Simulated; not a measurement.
# Charge state −1 of Mg_i (4-fold void) in MgS (F-43m), part 2 of 2

How does the lattice of MgS (F-43m) respond to Mg_i (4-fold void) at charge −1, and which states lie at the filling edge? The model is a cell of 54 host atoms with 1 Mg put in.

Plane-wave PAW DFT, r2SCAN; relaxation and single points of a defect supercell at fixed charge in a uniform background.

So far: Set-up; Relaxation, r2SCAN.

## 3. Levels and charges at this geometry

Level of this step: plane-wave PAW DFT, r2SCAN; single point of a charged defect supercell on the structure relaxed with r2SCAN; PAW set soft_1.

Defect states can disperse in a cell of this size, so the energy is taken again at a 2×2×2 shifted mesh, on the relaxed structure. This run also reports how far each state near the gap is spread, and the spin density at the nuclei.

The sampling is now a 2×2×2 shifted mesh.

Contents of qm1_M1.point/input.yaml:

```yaml
crystal:
  checkpoint: "../qm1_M1.relax.run"
  host: checkpoint
total_charge: -1
basis:
  ecutwfc: 500
  xc_grid: 2
hamiltonian:
  xc: r2scan
  pseudopotentials: { kind: paw, paw: { folder: soft_1 } }
kpoints:
  mp_grid: { grid: [2, 2, 2], shift: [0.5, 0.5, 0.5] }
magnetization:
  spin_polarized: true
  initial_magnetization: 1
  spin_locking: { lock_magnetization: hard }
scf:
  occupations: { method: fermi_dirac, width: 0.01 }
  max_iter: 100
output:
  forces: true
  eigenvalues: true
  charged_corrections:
    epsilon: 4.14
    static_epsilon: 6.73
    defect_position: [0.25, 0.25, 0.916667]
  eigenstates: { localisation: true }
  populations: true
  efg: {}
checkpoint:
  read: "../qm1_M1.relax.run"
  write: "../qm1_M1.point.run"
  compress: false
  write_wavefunctions: false
  write_every: 100000
```

Command:

```console
> dft run input.yaml --threads 4 --pin off --max-ram 15073MiB --backend cpu --events-out ev --progress --plain --runs-dir out
```

Numbers of over 12 decimals in the logs are rounded to 6 here.

The log of the run:

```text
[...]
crystal.checkpoint: the structure is that of <dir>, a `relax` run, at its step 19: its result, under r2scan at a charge of -1 e; 55 atoms read, 0 with a starting moment; crystal.structure_sha256 for this input is
[...]
Crystal: 55 atoms, lattice volume = 1226.153 Å³
Basis set: ecut = 500 eV, 30923 PW (Γ), exchange–correlation on 180×180×180 points (8 copies of the dense FFT grid, shifted against one another)
Bands: 277, of which v1, the nominal top of the filled ones, is band 222 counted from 1 (221 counted from 0)
Symmetry: 1 space group operations
[...]
k-points: 4 of 8 (time reversal used)
[...]
Stability of the state it starts from, as read at its close in the collinear treatment: not read, because the mixer in use, unlike msr1, does not test its closes by its own steps (another_mixer); its run was given moments
Starting moments: Σ|m| = 1 μB on 55 of 55 sites; this step starts from the density that it was given
[...]
SCF iter  10: F=-78473.748519 eV  HF=-78473.748520 eV  |F-HF|=1.04e-8  |Δ(HF+E_count)|=   1.67e-7  Δρ=5.54e-7 (↑5.38e-7 ↓5.54e-7)  dr2=1.25e-8  dr2_τ=1.00e-10  dr2_m=3.83e-10  M=1.000 μB ∫|m|=1.148 μB  ethr=1.04e-11  ⟨swp⟩=5.0  Hψ=6566  notcnv=0
SCF 1 converged in 10 iterations: F = -78473.748519 eV  dr2 = 1.25e-8
[...]
this state was not tested for a lower state beside it, because the mixer in use, unlike msr1, does not test its closes by its own steps (another_mixer; see scf.mixing.algorithm and scf.lower_state_search)
SCF converged after 10 iterations
Magnetization: 1.0000 μB (222.0000 up, 221.0000 down)
Absolute magnetization: 1.1421 μB (∫|ρ↑−ρ↓|, with the PAW one-centre terms)
[...]
Per-site moments (μB) at R_I (Å): [(-7.698271524279596e-5, 0.992351), (-0.00134563, 0.992351), (0.00131807, 0.996067), [... 52 left out ...]
Free energy (F): -78473.748519 eV
[...]
Internal energy: -78473.748519 eV  (E = F + TS)
E sigma→0 (E₀):  -78473.748519 eV
Fermi energy:    6.926720 (↑ 6.987683, ↓ 6.852788) eV
[...]
--- Forces (eV/Å), atoms counted from 1 ---
  atom   1  Mg     0.01353816     0.01341939     0.01603652
  atom   2  S     -0.03623385    -0.03559487    -0.04971435
  [... 4 atoms left out ...]
  atom   7  Mg    -0.03291605     0.02979203     0.04203076
  atom   8  S      0.05477705    -0.01834462     0.02158854
  [... 3 atoms left out ...]
  atom  12  S     -0.01228995    -0.06278089    -0.04046142
  [... 6 atoms left out ...]
  atom  19  Mg     0.02867379    -0.03416367     0.04223320
  atom  20  S     -0.01717660     0.05515792     0.02177543
  [... 3 atoms left out ...]
  atom  24  S     -0.06290480    -0.01198798    -0.04023636
  atom  25  Mg    -0.00524000    -0.00552307    -0.04360973
  [... 4 atoms left out ...]
  atom  30  S      0.03332875     0.03519211     0.05744725
  [... 24 atoms left out ...]
  atom  55  Mg     0.03518920     0.03469272    -0.04826613
  max |Σ_I F_I| component: 1.02e-2 eV/Å
--- PAW observables at the nuclei: V_zz in 10²¹ V/m², potentials from the cell's mean, atoms counted from 1 ---
  [... 2 lines on atoms farther from the defect left out ...]
  atom   2  S  V_zz =    +0.640390   η = 0.1904   by run symmetry: allowed
            electrostatic potential = -1630.670414 V   contact ρ = 19864.651103 e/Å³   contact ρ_s (e/Å³): all electrons -0.045970, valence -0.044917
  [... 8 lines on atoms farther from the defect left out ...]
  atom   7  Mg V_zz =    +1.224409   η = 0.1166   by run symmetry: allowed
[...]
atom   8  S  V_zz =    -3.416505   η = 0.3039   by run symmetry: allowed
[...]
atom  12  S  V_zz =    -1.427942   η = 0.6241   by run symmetry: allowed
[...]
atom  19  Mg V_zz =    +1.227997   η = 0.1174   by run symmetry: allowed
[...]
atom  20  S  V_zz =    -3.416173   η = 0.3032   by run symmetry: allowed
[...]
atom  24  S  V_zz =    -1.425166   η = 0.6252   by run symmetry: allowed
[...]
atom  25  Mg V_zz =    +1.773247   η = 0.0743   by run symmetry: allowed
[...]
atom  30  S  V_zz =    -4.253290   η = 0.6976   by run symmetry: allowed
[...]
atom  55  Mg V_zz =    -4.868136   η = 0.1935   by run symmetry: allowed
[...]
--- Charged-cell corrections in eV (Makov–Payne, q = -1.000 e, ε = 4.140 of the electrons, 6.730 with the ions) ---
[...]
E_corr1          = +0.469295  (monopole, q²α_M/2εL)
  F Makov-Payne    = n/a  (the rows are of the electrons' constant alone; dft place-levels tells what screens the charge)
[...]
--- Band table (eV; the first three rows and the last of 8) ---
[...]
[... further k-points left out ...]
--- Löwdin populations: 55 sites ---
  site symbol       q [e]    m [muB]
     0     Mg      8.5688     0.0003
     1      S      7.3216    -0.0006
  [... 4 atoms left out ...]
     6     Mg      8.6051    -0.0012
     7      S      7.3347     0.0365
  [... 3 atoms left out ...]
    11      S      7.3277     0.0002
  [... 6 atoms left out ...]
    18     Mg      8.6051    -0.0012
    19      S      7.3347     0.0365
  [... 3 atoms left out ...]
    23      S      7.3277     0.0002
    24     Mg      8.8075     0.1736
  [... 4 atoms left out ...]
    29      S      7.3710     0.0018
  [... 24 atoms left out ...]
    54     Mg      9.2831     0.0129
  spilling = 0.009455 (of n_electrons = 443.000000)
```

Wall time 6.5 min (4 threads of Arm Neoverse V1, shared host); peak memory 8.4 GiB.

Reading the cycles: dr2 is the Hartree energy of the density residual (eV), the measure of convergence; HF is the Harris–Foulkes estimate of the energy, which meets the free energy F at convergence.

Under r2SCAN at a 2×2×2 shifted mesh the largest force component on this structure is 0.06 eV/Å.

States next to the filling edge at the first k-point, on the run's own zero (eigenstates.tsv). The participation number counts the atoms that a state is spread over, of 55; bands count from 0.

| spin | band | energy (eV) | occupation | participation | largest share on | share |
| --- | --- | --- | --- | --- | --- | --- |
| down | 215 | 2.818 | 1.00 | 25.1 | S30 | 0.07 |
| down | 216 | 2.884 | 1.00 | 20.9 | S2 | 0.13 |
| down | 217 | 2.963 | 1.00 | 6.4 | S26 | 0.36 |
| down | 218 | 3.269 | 1.00 | 8.7 | S8 | 0.19 |
| down | 219 | 3.295 | 1.00 | 9.3 | S30 | 0.21 |
| down | 220 | 6.202 | 1.00 | 7.3 | Mg55 | 0.32 |
| down | 221 | 7.363 | 0.00 | 48.9 | Mg25 | 0.05 |
| down | 222 | 7.699 | 0.00 | 46.2 | Mg25 | 0.06 |
| down | 223 | 7.881 | 0.00 | 44.5 | Mg29 | 0.06 |
| down | 224 | 7.962 | 0.00 | 49.0 | Mg11 | 0.03 |
| down | 225 | 8.034 | 0.00 | 41.5 | Mg25 | 0.08 |
| up | 216 | 2.876 | 1.00 | 19.8 | S2 | 0.14 |
| up | 217 | 2.940 | 1.00 | 6.9 | S26 | 0.34 |
| up | 218 | 3.247 | 1.00 | 8.9 | S8 | 0.18 |
| up | 219 | 3.283 | 1.00 | 9.1 | S30 | 0.22 |
| up | 220 | 6.137 | 1.00 | 9.9 | Mg55 | 0.25 |
| up | 221 | 6.328 | 1.00 | 11.9 | Mg25 | 0.21 |
| up | 222 | 7.485 | 0.00 | 49.8 | Mg29 | 0.05 |
| up | 223 | 7.857 | 0.00 | 41.5 | Mg29 | 0.06 |
| up | 224 | 7.880 | 0.00 | 47.2 | Mg55 | 0.04 |
| up | 225 | 7.947 | 0.00 | 49.1 | Mg11 | 0.03 |
| up | 226 | 8.174 | 0.00 | 38.1 | Mg55 | 0.08 |

Under r2SCAN at the first k-point of a 2×2×2 shifted mesh, the highest filled state is spin up, spread over 12 of 55 atoms, and the lowest empty one, 1.04 eV above it, is spin down, spread over 49 of 55 atoms.

Valence electrons by atom (Löwdin), nearest atoms first, with the excess over far atoms of the same element, which can also hold differences between inequivalent host sites (the log counts sites from 0):

| atom | distance from the centre (Å) | electrons | excess |
| --- | --- | --- | --- |
| Mg55 | 0.84 | 9.283 | 0.709 |
| Mg7 | 2.30 | 8.605 | 0.031 |
| Mg19 | 2.30 | 8.605 | 0.031 |
| Mg25 | 2.64 | 8.807 | 0.234 |
| S12 | 2.74 | 7.328 | 0.007 |
| S24 | 2.74 | 7.328 | 0.007 |
| S2 | 3.02 | 7.322 | 0.000 |
| S30 | 3.20 | 7.371 | 0.050 |

The largest moments in the atoms' spheres: Mg25 0.06, S20 0.03, S8 0.03, Mg27 0.03, S26 0.03, S4 0.02 μB.

Isotropic hyperfine couplings from the contact spin densities (Fermi contact term with core polarisation, no dipolar part), the largest:

| atom | isotope | distance from the centre (Å) | contact spin density (e/Å³) | A (MHz) |
| --- | --- | --- | --- | --- |
| Mg25 | 25Mg | 2.64 | 1.47 | -59.6 |
| S26 | 33S | 4.66 | 0.807 | 41.1 |
| S4 | 33S | 5.09 | 0.741 | 37.7 |
| S20 | 33S | 3.22 | 0.721 | 36.7 |
| S8 | 33S | 3.21 | 0.720 | 36.7 |
| S22 | 33S | 6.16 | 0.616 | 31.3 |
| S10 | 33S | 6.16 | 0.616 | 31.3 |
| Mg27 | 25Mg | 5.75 | 0.474 | -19.2 |
| S50 | 33S | 6.33 | 0.0759 | 3.9 |
| S36 | 33S | 6.30 | 0.0701 | 3.6 |

From the caveats of place-levels on the r2SCAN run of this state at a 2×2×2 shifted mesh, each cut to its opening words:

- charge −1 (1 μB): the far atoms show a dipole or second moment of the defect's charge, for which the correction takes or leaves out 0.45 eV: further moments aren't read, and the [...]
- charge −1 (1 μB): flagged: stability check not made

## 4. Outcome

* charge: −1
* total moment: 1.00 μB, locked in the input
* energy gained in the first finished relaxation of this state as set up: 2.47 eV, from the start as set up
* largest displacement from the places given at the start: 0.99 Å
* neighbours of Mg55: S 2.36, S 2.72, S 2.72, Mg 2.74, Mg 2.74, Mg 2.89, Mg 2.89 Å
* highest filled state at the first k-point: spin up, spread over 12 of 55 atoms
* lowest empty state at the first k-point: 1.04 eV above it, spin down, spread over 49 of 55 atoms
* largest contact hyperfine coupling: -60 MHz (25Mg, Mg25)

In words: At charge −1 the cell relaxes by 2.47 eV from its start (a figure that depends in part on that start) in its first finished relaxation; after the last one (r2SCAN) atoms stand up to 0.99 Å from the places given at the start; at the first k-point the highest filled state is spread over 12 of 55 atoms and the lowest empty one lies 1.04 eV above it. place-levels (r2SCAN) holds charge −1 at 1 μB, and puts (0/−1) at 4.56 eV above the valence top, with a gap of 4.14 eV. The energy fell by 2.475 eV from the randomly displaced start; against the sites as typed, Mg25 ends farthest off, by 0.99 Å, once the mean shift is taken out. Mg55 ends 0.84 Å from where it was put, so the defect's name tells the start alone. Atoms in the farther half of the cell moved by 0.10 Å (median): the host may distort by itself, the coarse k-points may move its atoms, or the cell is too small for the defect's strain, so these moves and energies may not be those of an isolated defect. Against a neutral run at the same places, place-levels reads the difference in charge as narrow (1.52 Å where it is widest against the cell, wide from 1.70 Å); the carrier so read can be that of either run. Keep in mind: r2SCAN makes the gap too small and tends to spread out bound carriers.

[Logs are printed without paths, hosts, clocks, repeated set-up lines and the standing remarks that a program may print on its own settings, such as how far it seeks lower states.]

[Hosts, paths, dates, database ids (printed as entryN), source tags and the programs' standing remarks are cut or masked in the printed files.]

[A defect's name tells the site on which it was built; relaxed atoms can leave that site.]

[For some hosts the program warned that the k-mesh of the response run may be too coarse for force constants and the static dielectric constant; such warnings are not shown here.]
